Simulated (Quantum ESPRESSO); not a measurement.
# Li2O: electronic free energy of the static lattice less the lowest against volume, fitted and tested on a withheld row

System: Li2O, 2 Li and 1 O in the cell, space group Fm-3m. From the study “Li2O (Fm-3m): modes at Γ and the response to a field”.

Method: DFT LDA, scalar-relativistic, plane waves, PseudoDojo norm-conserving pseudopotentials (Quantum ESPRESSO 7.5). Settings shared by all rows: cutoff 92 Ry, 8×8×8 k-mesh, fixed occupations, SCF threshold 1.00e-12 Ry.

Each row is one run; the cell is scaled evenly and the fractional positions agree within 0.0002.

Computed values, one withheld (times on 4 MPI ranks of Intel Xeon 6975P-C (Granite Rapids), shared host):

```tsv
volume (Å³/atom)	electronic free energy of the static lattice less the lowest (meV/atom)	time
7.0958	8.864	2.6 s
7.3222	?	2.8 s
7.5487	0.000	3.1 s
7.7751	1.899	3.2 s
8.0016	7.254	3.1 s
```

**Question.** What electronic free energy of the static lattice less the lowest should the row at volume = 7.3222 Å³/atom hold? Fit a suitable law to the other rows.

**Law.** Energy against volume follows the Birch–Murnaghan form, which is a polynomial in the Eulerian strain: second order (which fixes B′ at 4), a parabola in t = (V/7.5487)^(−2/3) − 1. In symbols, E = c0 + c1 t + c2 t², with electronic free energy of the static lattice less the lowest in meV/atom.

**Fit.** Least squares on 4 rows gives c0 = -0.001091, c1 = 0.030836 and c2 = 4998.53.

```tsv
volume (Å³/atom)	t	computed	fit	computed − fit
7.0958	0.042111	8.864	8.8642	-0.0002
7.5487	0	0.000	-0.0011	0.0011
7.7751	-0.019508	1.899	1.9005	-0.0015
8.0016	-0.038099	7.254	7.2534	0.0006
```

The slope vanishes at t = -3.09e-6, so the minimum lies at V = 7.5487 × (1 + t)^(−3/2) = 7.549 Å³/atom. There B = V d²E/dV² = (4/9)(1 + t)² (d²E/dt²) / V = 94.3 GPa.

**Prediction.** At volume = 7.3222 Å³/atom, t = 0.020517, so the law predicts 2.1037 meV/atom. The computed value is 2.107 meV/atom, 0.0033 above the prediction. The row lies between fitted rows, so this is an interpolation.

[Host names and launcher messages were left out of these logs when they were recorded.]

[Logs are printed without paths, hosts, clocks, repeated set-up lines and the standing remarks that a program may print on its own settings, such as how far it seeks lower states.]

[Hosts, paths, dates, database ids (printed as entryN), source tags and the programs' standing remarks are cut or masked in the printed files.]
